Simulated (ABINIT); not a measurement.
# Excitons of AlN (F-43m) on ever denser meshes, part 2 of 3

How far does the k mesh set the exciton binding of AlN (F-43m)?

ABINIT 10.8.3; PBE and many-body steps on it, plane waves. Known limits of the many-body steps: not at the basis limit; bindings not settled in the k mesh.

So far. Step 5 (Excitons): The lowest state lies at 4.957 eV, 0.454 eV under the direct gap. Step 6 (Triplet (no exchange term)): The lowest triplet lies at 4.944 eV; without spin-orbit coupling triplets are dark, so no spectrum is read.

### 7. Beyond Tamm-Dancoff

Level of this step: Bethe-Salpeter equation on PBE with a scissors shift, plane waves, norm-conserving pseudopotentials (ABINIT).

File run.abi:

```
acell 3*1.0 Angstrom
rprim 
  -0.000000000000 2.183993559600 2.183993559600
  2.183993559600 -0.000000000000 2.183993559600
  2.183993559600 2.183993559600 -0.000000000000
ntypat 2
znucl 13 7
natom 2
typat 1 2
xred 
  0.000000000000 0.000000000000 0.000000000000
  0.750000000000 0.750000000000 0.750000000000
pp_dirpath "pseudos"
pseudos "Al.upf, N.upf"
ecut 36
ngkpt 8 8 8
nshiftk 1
shiftk 0 0 0
kptopt 1
chksymbreak 0
istwfk *1
occopt 1
irdwfk 1
optdriver 99
bs_calctype 1
mbpt_sciss 1.219 eV
bs_loband 2
nband 6
bs_exchange_term 1
bs_coulomb_term 11
bs_coupling 1
bs_algorithm 1
bs_freq_mesh 0 9 0.05 eV
zcut 0.15 eV
ecuteps 4
ecutwfn 18
inclvkb 2
irdscr 1
indata_prefix "in"
outdata_prefix "out"
tmpdata_prefix "tmp"
```

Launch:

```console
OMP_NUM_THREADS=1 mpirun -n 4 abinit run.abi > log
```

Numbers of over 12 decimals in the logs are rounded to 6 here.

The program printed:

```text
.Version 10.8.3 of ABINIT. v10.8.2 released Aug 2026.

 Symmetries : space group F-4 3 m (#216); Bravais cF (face-center cubic)
[... echo of the input left out ...]
== DATASET  1 ==================================================================
-   mpi_nproc: 4, omp_nthreads: 1 (-1 if OMP is not activated)

--- !DatasetInfo
iteration_state: {dtset: 1, }
dimensions: {natom: 2, nkpt: 29, mband: 6, nsppol: 1, nspinor: 1, nspden: 1, mpw: 531, }
cutoff_energies: {ecut:  18.0, pawecutdg:  -1.0, }
electrons: {nelect:   8.00000000E+00, charge:   0.00000000E+00, occopt:   1.00000000E+00, tsmear:   1.00000000E-02, }

 Exciton: Calculation of dielectric properties by solving the Bethe-Salpeter equation
 in frequency domain and reciprocal space on a transitions basis set.
 Based on a program developed by L. Reining, V. Olevano, F. Sottile,
 S. Albrecht, and G. Onida. Incorporated in ABINIT by M. Giantomassi.

.Using double precision arithmetic ; gwpc =  8

[... cell and pseudopotentials left out ...]
--------------------------------------------------------------------------------

 ==== K-mesh for the wavefunctions ====
 Number of points in the irreducible wedge :    29
[... list of points left out ...]
 Together with 24 symmetry operations and time-reversal symmetry
 yields   512 points in the full Brillouin Zone.

 ==== Q-mesh for the screening function ====
 Number of points in the irreducible wedge :    29
[... list of points left out ...]
 Together with 24 symmetry operations and time-reversal symmetry
 yields   512 points in the full Brillouin Zone.

 vcoul_init : cutoff-mode = AUXILIARY_FUNCTION
 q-points for optical limit:   1
     1)      0.000010    0.000020    0.000030
 setmesh: FFT mesh size selected  =    15x   15x   15
[...]
q = (  0.758472  0.000000  0.000000) [r.l.u.]
 q = (  0.000000  0.758472  0.000000) [r.l.u.]
 q = (  0.000000  0.000000  0.758472) [r.l.u.]
 q = (  0.000000  0.656856  0.656856) [r.l.u.]
 q = (  0.656856  0.000000  0.656856) [r.l.u.]
 q = (  0.656856  0.656856  0.000000) [r.l.u.]
 Number of electrons calculated from density =    7.9955; Expected =    8.0000
 average of density, n =  0.056867
 r_s =    1.6132
 omega_plasma =   23.0032 [eV]

. Writing resonant excitonic Hamiltonian on file out_BSR; file size=   0.07 [Gb].
. Writing coupling excitonic Hamiltonian on file out_BSC; file size=   0.07 [Gb].
. Direct diagonalization of the full excitonic Hamiltonian, Matrix size= 6144
. Using LAPACK sequential version to solve FHv = ev with H positive definite.
 First excitonic eigenvalue:    4.96 [eV].
 Last  excitonic eigenvalue:   16.53 [eV].

 GW  direct gap       5.41  0.00 [eV]
 EXC direct gap       4.96  0.00 [eV]
 EXC binding energy   0.45  0.00 [eV]

 Excitonic eigenvalues up to the GW energy gap [eV]
*** (  4.96  0.00)
*** (  4.96  0.00)
*** (  4.96  0.00)

 Macroscopic dielectric function:
 omega [eV] <KS_RPA_nlf>  <GW_RPA_nlf>  <BSE>
   0.0000   3.9830   0.0000   3.5795   0.0000   3.9109   0.0000
   0.0500   3.9832   0.0008   3.5796   0.0005   3.9110   0.0008
   0.1000   3.9836   0.0016   3.5798   0.0010   3.9114   0.0015
[...]
0.4000   3.9916   0.0065   3.5848   0.0040   3.9191   0.0062
   0.4500   3.9939   0.0073   3.5862   0.0045   3.9213   0.0070

 Writing KS-RPA macroscopic dielectric function without local fields to file: out_RPA_NLF_MDF
 Writing GW-RPA macroscopic dielectric function without local fields to file: out_GW_NLF_MDF
 Writing EXC Macroscopic dielectric function to file: out_EXC_MDF

== END DATASET(S) ==============================================================
================================================================================

 -outvars: echo values of variables after computation  --------
           etotal      0.0000000000E+00
            nband           6
             nkpt          29
          spgroup         216
 [... the other variables as echoed above ...]

 Calculation completed.
```

Run time: 19 min. Hardware: 4 MPI ranks of Arm Neoverse V1, shared host; peak memory 1.5 GiB; 75 min of CPU time.

This step gave:

- direct gap of the transition levels: 5.411 eV
- transitions in the window: 3072
- lowest state: 4.96 eV
- binding of the lowest state below the direct gap: 0.4513 eV
- Coulomb term of one mesh cell: 0.4350 eV

The binding is 1.0 times the screened Coulomb term of one mesh cell (0.43 eV), so it is not shown settled.

The lowest state lies at 4.960 eV, 0.451 eV under the direct gap.

The ε₂ has structure finer than the step of the table below, so its rows give means over 0.25 eV, whole bins alone (the curve runs from 0 to 9 eV). Peaks (eV: height): BSE 5.850: 8.29, 6.450: 8.78, 7.300: 10.4, 8.300: 7.74; no electron-hole interaction 7.000: 5.75, 8.150: 9.86, 8.850: 8.65; Kohn-Sham, no shift 5.750: 5.71, 6.950: 9.82, 7.650: 8.58.

Mean over the three Cartesian directions of q; broadening 0.15 eV; transition window only. Limits: finite bands, cutoff and mesh; exciton not shown settled in the k mesh. Table of ε₂ by photon energy; means over each step:

| photon energy (eV) | BSE | no electron-hole interaction | Kohn-Sham, no shift |
| --- | --- | --- | --- |
| 0.25 | 0.00387 | 0.00250 | 0.00401 |
| 0.50 | 0.0078 | 0.00500 | 0.00812 |
| 0.75 | 0.0119 | 0.00752 | 0.0123 |
| 1.00 | 0.0161 | 0.0102 | 0.0168 |
| 1.25 | 0.0207 | 0.0129 | 0.0216 |
| 1.50 | 0.0256 | 0.0159 | 0.0268 |
| 1.75 | 0.0311 | 0.0190 | 0.0326 |
| 2.00 | 0.0372 | 0.0224 | 0.0392 |
| 2.25 | 0.0441 | 0.0262 | 0.0469 |
| 2.50 | 0.0522 | 0.0303 | 0.0560 |
| 2.75 | 0.0618 | 0.0350 | 0.0672 |
| 3.00 | 0.0735 | 0.0404 | 0.0817 |
| 3.25 | 0.0882 | 0.0466 | 0.102 |
| 3.50 | 0.107 | 0.0540 | 0.133 |
| 3.75 | 0.133 | 0.0629 | 0.196 |
| 4.00 | 0.172 | 0.0741 | 0.418 |
| 4.25 | 0.236 | 0.0887 | 0.671 |
| 4.50 | 0.377 | 0.109 | 0.460 |
| 4.75 | 0.896 | 0.142 | 0.654 |
| 5.00 | 1.64 | 0.213 | 1.75 |
| 5.25 | 1.09 | 0.475 | 2.74 |
| 5.50 | 1.78 | 0.649 | 2.45 |
| 5.75 | 5.74 | 0.464 | 4.95 |
| 6.00 | 5.42 | 0.720 | 3.05 |
| 6.25 | 5.06 | 1.98 | 2.92 |
| 6.50 | 7.53 | 2.65 | 4.64 |
| 6.75 | 4.83 | 2.69 | 7.44 |
| 7.00 | 5.66 | 4.97 | 9.07 |
| 7.25 | 9.13 | 2.89 | 5.85 |
| 7.50 | 7.02 | 3.02 | 7.31 |
| 7.75 | 5.34 | 4.93 | 7.68 |
| 8.00 | 4.82 | 7.91 | 6.24 |
| 8.25 | 6.90 | 8.76 | 5.81 |
| 8.50 | 5.59 | 5.70 | 4.94 |
| 8.75 | 4.14 | 7.63 | 3.35 |

### 8. RPA with local fields (no direct term)

Edit run.abi of step 7 so:

```diff
@@ -29,6 +29,6 @@
 bs_exchange_term 1
-bs_coulomb_term 11
-bs_coupling 1
-bs_algorithm 1
-bs_freq_mesh 0 9 0.05 eV
+bs_coulomb_term 0
+bs_coupling 0
+bs_algorithm 2
+bs_freq_mesh 0 11 0.1 eV
 zcut 0.15 eV
@@ -38,2 +38,4 @@
 irdscr 1
+bs_haydock_niter 300
+bs_haydock_tol -0.02 0
 indata_prefix "in"
```

The program printed:

```text
.Version 10.8.3 of ABINIT. v10.8.2 released Aug 2026.

 Symmetries : space group F-4 3 m (#216); Bravais cF (face-center cubic)
[... echo of the input left out ...]
== DATASET  1 ==================================================================
-   mpi_nproc: 4, omp_nthreads: 1 (-1 if OMP is not activated)

--- !DatasetInfo
iteration_state: {dtset: 1, }
dimensions: {natom: 2, nkpt: 29, mband: 6, nsppol: 1, nspinor: 1, nspden: 1, mpw: 531, }
cutoff_energies: {ecut:  18.0, pawecutdg:  -1.0, }
[...]
0.1000   3.9836   0.0016   3.5798   0.0010   3.5026   0.0009
   0.2000   3.9852   0.0032   3.5808   0.0020   3.5035   0.0018
[...]
0.8000   4.0177   0.0132   3.6007   0.0080   3.5217   0.0074
   0.9000   4.0271   0.0150   3.6064   0.0091   3.5270   0.0083

== END DATASET(S) ==============================================================
================================================================================

 -outvars: echo values of variables after computation  --------
           etotal      0.0000000000E+00
            nband           6
             nkpt          29
          spgroup         216
 [... the other variables as echoed above ...]

 Calculation completed.
```

The job ended after 4.7 s (4 MPI ranks; peak memory 0.43 GiB).

This step gave:

- direct gap of the transition levels: 5.411 eV
- transitions in the window: 3072

### 9. Dielectric constant by perturbation theory

ε∞ sets how strongly the crystal screens. Perturbation theory gives it with local fields and without a sum over empty bands.

This step: DFT, PBE, linear response to an electric field, plane waves, norm-conserving pseudopotentials.

File run.abi:

```
acell 3*1.0 Angstrom
rprim 
  -0.000000000000 2.183993559600 2.183993559600
  2.183993559600 -0.000000000000 2.183993559600
  2.183993559600 2.183993559600 -0.000000000000
ntypat 2
znucl 13 7
natom 2
typat 1 2
xred 
  0.000000000000 0.000000000000 0.000000000000
  0.750000000000 0.750000000000 0.750000000000
pp_dirpath "pseudos"
pseudos "Al.upf, N.upf"
ecut 36
ngkpt 10 10 10
nshiftk 1
shiftk 0.5 0.5 0.5
chksymbreak 0
ndtset 3
nband 4
occopt 1
istwfk *1
nstep 60
tolwfr1 1e-18
iscf2 -3
rfelfd2 2
kptopt2 2
getwfk2 1
tolwfr2 1e-18
rfelfd3 3
kptopt3 2
getwfk3 1
getddk3 2
tolvrs3 1e-08
rfdir 1 1 1
nqpt2 1
nqpt3 1
qpt 0 0 0
prtwf3 0
prtden 0
optforces1 0
optstress1 0
kptopt1 1
indata_prefix "in"
outdata_prefix "out"
tmpdata_prefix "tmp"
```

The program printed:

```text
.Version 10.8.3 of ABINIT. v10.8.2 released Aug 2026.

 DATASET    1 : space group F-4 3 m (#216); Bravais cF (face-center cubic)
[... echo of the input left out ...]
== DATASET  1 ==================================================================
-   mpi_nproc: 4, omp_nthreads: 1 (-1 if OMP is not activated)

--- !DatasetInfo
iteration_state: {dtset: 1, }
dimensions: {natom: 2, nkpt: 110, mband: 4, nsppol: 1, nspinor: 1, nspden: 1, mpw: 1464, }
cutoff_energies: {ecut:  36.0, pawecutdg:  -1.0, }
[...]
(from electric field response)
   if specified in the inputs, charge neutrality has been imposed
     j1       j2             matrix element
  dir pert dir pert     real part    imaginary part

[...]
2    2   3    4        -0.0000000000         0.0000000000
   3    2   3    4        -2.5232891159         0.0000000000

== END DATASET(S) ==============================================================
================================================================================

 -outvars: echo values of variables after computation  --------
          spgroup         216
 [... the other variables as echoed above ...]

 Calculation completed.
```

Elapsed: 78 s, on 4 MPI ranks; peak memory 0.43 GiB; 5.2 min of CPU time.

The field response gives a mean ε∞ of 4.54, which the model screening below takes as its input.

### 10. Model screening

This step: Bethe-Salpeter equation on PBE with a scissors shift, plane waves, norm-conserving pseudopotentials.

File run.abi:

```
acell 3*1.0 Angstrom
rprim 
  -0.000000000000 2.183993559600 2.183993559600
  2.183993559600 -0.000000000000 2.183993559600
  2.183993559600 2.183993559600 -0.000000000000
ntypat 2
znucl 13 7
natom 2
typat 1 2
xred 
  0.000000000000 0.000000000000 0.000000000000
  0.750000000000 0.750000000000 0.750000000000
pp_dirpath "pseudos"
pseudos "Al.upf, N.upf"
ecut 36
ngkpt 8 8 8
nshiftk 1
shiftk 0 0 0
kptopt 1
chksymbreak 0
istwfk *1
occopt 1
irdwfk 1
optdriver 99
bs_calctype 1
mbpt_sciss 1.219 eV
bs_loband 2
nband 6
bs_exchange_term 1
bs_coulomb_term 21
bs_coupling 0
bs_algorithm 2
bs_freq_mesh 0 11 0.1 eV
zcut 0.15 eV
ecuteps 4
ecutwfn 18
inclvkb 2
mdf_epsinf 4.54
irdden 1
bs_haydock_niter 300
bs_haydock_tol -0.02 0
indata_prefix "in"
outdata_prefix "out"
tmpdata_prefix "tmp"
```

The program printed:

```text
.Version 10.8.3 of ABINIT. v10.8.2 released Aug 2026.

 Symmetries : space group F-4 3 m (#216); Bravais cF (face-center cubic)
[... echo of the input left out ...]
== DATASET  1 ==================================================================
-   mpi_nproc: 4, omp_nthreads: 1 (-1 if OMP is not activated)

--- !DatasetInfo
iteration_state: {dtset: 1, }
dimensions: {natom: 2, nkpt: 29, mband: 6, nsppol: 1, nspinor: 1, nspden: 1, mpw: 531, }
cutoff_energies: {ecut:  18.0, pawecutdg:  -1.0, }
[...]
0.1000   3.9836   0.0016   3.5798   0.0010   3.9396   0.0015
   0.2000   3.9852   0.0032   3.5808   0.0020   3.9412   0.0030
[...]
0.8000   4.0177   0.0132   3.6007   0.0080   3.9719   0.0125
   0.9000   4.0271   0.0150   3.6064   0.0091   3.9807   0.0141

== END DATASET(S) ==============================================================
================================================================================

 -outvars: echo values of variables after computation  --------
           etotal      0.0000000000E+00
            nband           6
             nkpt          29
          spgroup         216
 [... the other variables as echoed above ...]

 Calculation completed.
```

Elapsed: 50 s, on 4 MPI ranks; peak memory 0.45 GiB; 3.3 min of CPU time.

Numbers from this step:

| Quantity | Value |
| --- | --- |
| direct gap of the transition levels | 5.411 eV |
| transitions in the window | 3072 |
| Coulomb term of one mesh cell | 0.4090 eV |

The ε₂ has structure finer than the step of the table below, so its rows give means over 0.5 eV, whole bins alone (the curve runs from 0 to 10.9 eV). Peaks (eV: height): BSE 5.90: 8.03, 6.50: 8.67, 7.40: 10.2, 8.30: 7.59, 10.10: 4.80; no electron-hole interaction 7.00: 5.75, 8.10: 9.64, 8.80: 8.39, 10.50: 5.24; Kohn-Sham, no shift 5.80: 5.60, 6.90: 9.78, 7.60: 8.56, 9.30: 5.25, 10.60: 7.18.

Mean over the three Cartesian directions of q; broadening 0.15 eV; transition window only. Limits: finite bands, cutoff and mesh; exciton not shown settled in the k mesh. The ε₂ by photon energy; means over each step:

| photon energy (eV) | BSE | no electron-hole interaction | Kohn-Sham, no shift |
| --- | --- | --- | --- |
| 0.5 | 0.00773 | 0.00500 | 0.00814 |
| 1.0 | 0.0159 | 0.0102 | 0.0169 |
| 1.5 | 0.0253 | 0.0159 | 0.0269 |
| 2.0 | 0.0367 | 0.0225 | 0.0394 |
| 2.5 | 0.0514 | 0.0304 | 0.0563 |
| 3.0 | 0.0722 | 0.0405 | 0.0825 |
| 3.5 | 0.105 | 0.0542 | 0.137 |
| 4.0 | 0.167 | 0.0746 | 0.442 |
| 4.5 | 0.384 | 0.111 | 0.528 |
| 5.0 | 1.31 | 0.239 | 1.79 |
| 5.5 | 1.94 | 0.581 | 3.06 |
| 6.0 | 5.42 | 0.871 | 3.51 |
| 6.5 | 6.42 | 2.49 | 4.73 |
| 7.0 | 5.82 | 4.03 | 8.15 |
| 7.5 | 7.80 | 3.31 | 7.03 |
| 8.0 | 5.36 | 7.64 | 6.36 |
| 8.5 | 6.06 | 6.67 | 4.79 |
| 9.0 | 4.09 | 7.40 | 4.02 |
| 9.5 | 2.88 | 5.67 | 4.15 |
| 10.0 | 4.19 | 3.64 | 3.67 |
| 10.5 | 3.56 | 4.52 | 5.92 |

### 11. Empty states on the mesh, 10×10×10 mesh, 18 bands

This step: DFT, PBE, plane waves, norm-conserving pseudopotentials.

File run.abi:

```
acell 3*1.0 Angstrom
rprim 
  -0.000000000000 2.183993559600 2.183993559600
  2.183993559600 -0.000000000000 2.183993559600
  2.183993559600 2.183993559600 -0.000000000000
ntypat 2
znucl 13 7
natom 2
typat 1 2
xred 
  0.000000000000 0.000000000000 0.000000000000
  0.750000000000 0.750000000000 0.750000000000
pp_dirpath "pseudos"
pseudos "Al.upf, N.upf"
ecut 36
ngkpt 10 10 10
nshiftk 1
shiftk 0.11 0.21 0.31
kptopt 3
chksymbreak 0
iscf -2
irdden 1
istwfk *1
nband 18
nbdbuf 4
tolwfr 1e-09
nstep 60
prtvol 0
indata_prefix "in"
outdata_prefix "out"
tmpdata_prefix "tmp"
```

The program printed:

```text
.Version 10.8.3 of ABINIT. v10.8.2 released Aug 2026.

 Symmetries : space group F-4 3 m (#216); Bravais cF (face-center cubic)
[... echo of the input left out ...]
== DATASET  1 ==================================================================
-   mpi_nproc: 4, omp_nthreads: 1 (-1 if OMP is not activated)

--- !DatasetInfo
iteration_state: {dtset: 1, }
dimensions: {natom: 2, nkpt: 1000, mband: 18, nsppol: 1, nspinor: 1, nspden: 1, mpw: 1468, }
cutoff_energies: {ecut:  36.0, pawecutdg:  -1.0, }
[...]
-0.36007    0.18737    0.18915    0.18945    0.34571    0.65097    0.65267    0.65278
   0.82945    0.83972    0.89193    0.89244    0.90254    0.97127    1.14972    1.45758
   1.45778    1.45878
 prteigrs : prtvol=0 or 1, do not print more k-points.

== END DATASET(S) ==============================================================
================================================================================

 -outvars: echo values of variables after computation  --------
            nband          18
             nkpt        1000
          spgroup         216
 [... the other variables as echoed above ...]

 Calculation completed.
```

It took 64 s on 4 MPI ranks; peak memory 0.64 GiB; 4.3 min of CPU time.

This step gave:

| Quantity | Value |
| --- | --- |
| gap | 3.364 eV |
| k of the valence top | 0.011, 0.021, 0.031 |
| k of the conduction bottom | 0.011, -0.479, -0.469 |
| least direct gap | 4.252 eV |
| k points computed | 1000 |
| lowest point of the top converged band, above the valence top | 21.27 eV |

On this mesh the gap is 3.364 eV.

### 12. Denser, shifted k mesh (10×10×10)

This step: Bethe-Salpeter equation on PBE with a scissors shift, plane waves, norm-conserving pseudopotentials.

Edit run.abi of step 11 so:

```diff
@@ -20,10 +20,23 @@
 chksymbreak 0
-iscf -2
+istwfk *1
+occopt 1
+irdwfk 1
+optdriver 99
+bs_calctype 1
+mbpt_sciss 1.219 eV
+bs_loband 2
+nband 6
+bs_exchange_term 1
+bs_coulomb_term 21
+bs_coupling 0
+bs_algorithm 2
+bs_freq_mesh 0 11 0.1 eV
+zcut 0.15 eV
+ecuteps 3
+ecutwfn 18
+inclvkb 2
+mdf_epsinf 4.54
 irdden 1
-istwfk *1
-nband 18
-nbdbuf 4
-tolwfr 1e-09
-nstep 60
-prtvol 0
+bs_haydock_niter 300
+bs_haydock_tol -0.02 0
 indata_prefix "in"
```

The program printed:

```text
.Version 10.8.3 of ABINIT. v10.8.2 released Aug 2026.

 Symmetries : space group F-4 3 m (#216); Bravais cF (face-center cubic)
[... echo of the input left out ...]
== DATASET  1 ==================================================================
-   mpi_nproc: 4, omp_nthreads: 1 (-1 if OMP is not activated)

--- !DatasetInfo
iteration_state: {dtset: 1, }
dimensions: {natom: 2, nkpt: 1000, mband: 6, nsppol: 1, nspinor: 1, nspden: 1, mpw: 532, }
cutoff_energies: {ecut:  18.0, pawecutdg:  -1.0, }
[...]
0.1000   3.9773   0.0016   3.5759   0.0010   4.1101   0.0018
   0.2000   3.9789   0.0032   3.5768   0.0020   4.1119   0.0036
[...]
0.8000   4.0109   0.0130   3.5965   0.0080   4.1478   0.0146
   0.9000   4.0202   0.0148   3.6022   0.0090   4.1581   0.0166

== END DATASET(S) ==============================================================
================================================================================

 -outvars: echo values of variables after computation  --------
           etotal      0.0000000000E+00
            nband           6
             nkpt        1000
          spgroup         216
 [... the other variables as echoed above ...]

 Calculation completed.
```

The job ended after 3.4 min (4 MPI ranks; peak memory 1.6 GiB).

This step gave:

```
direct gap of the transition levels : 5.471 eV
transitions in the window           : 6000
Coulomb term of one mesh cell       : 0.3272 eV
```

(Part 2 of 3 ends here.)

[Paths, hosts, dates, memory and timing lines, banners, echoed tables and standing remarks are left out of the program output.]

[Logs are printed without paths, hosts, clocks, repeated set-up lines and the standing remarks that a program may print on its own settings, such as how far it seeks lower states.]

[Runs of the session that timed out or met a known fault of the program may be left out.]

[Hosts, paths, dates, database ids (printed as entryN), source tags and the programs' standing remarks are cut or masked in the printed files.]

[G0W0 gaps are taken among the corrected bands and points alone; a level outside them can change the order at an edge.]

[Where the unnamed code stands beside ABINIT at settings called matched, ABINIT's density can come from a denser mesh and the files from another edition; pairs whose starting gaps differed by over 0.03 eV were left out, so agreement reads better than it is.]
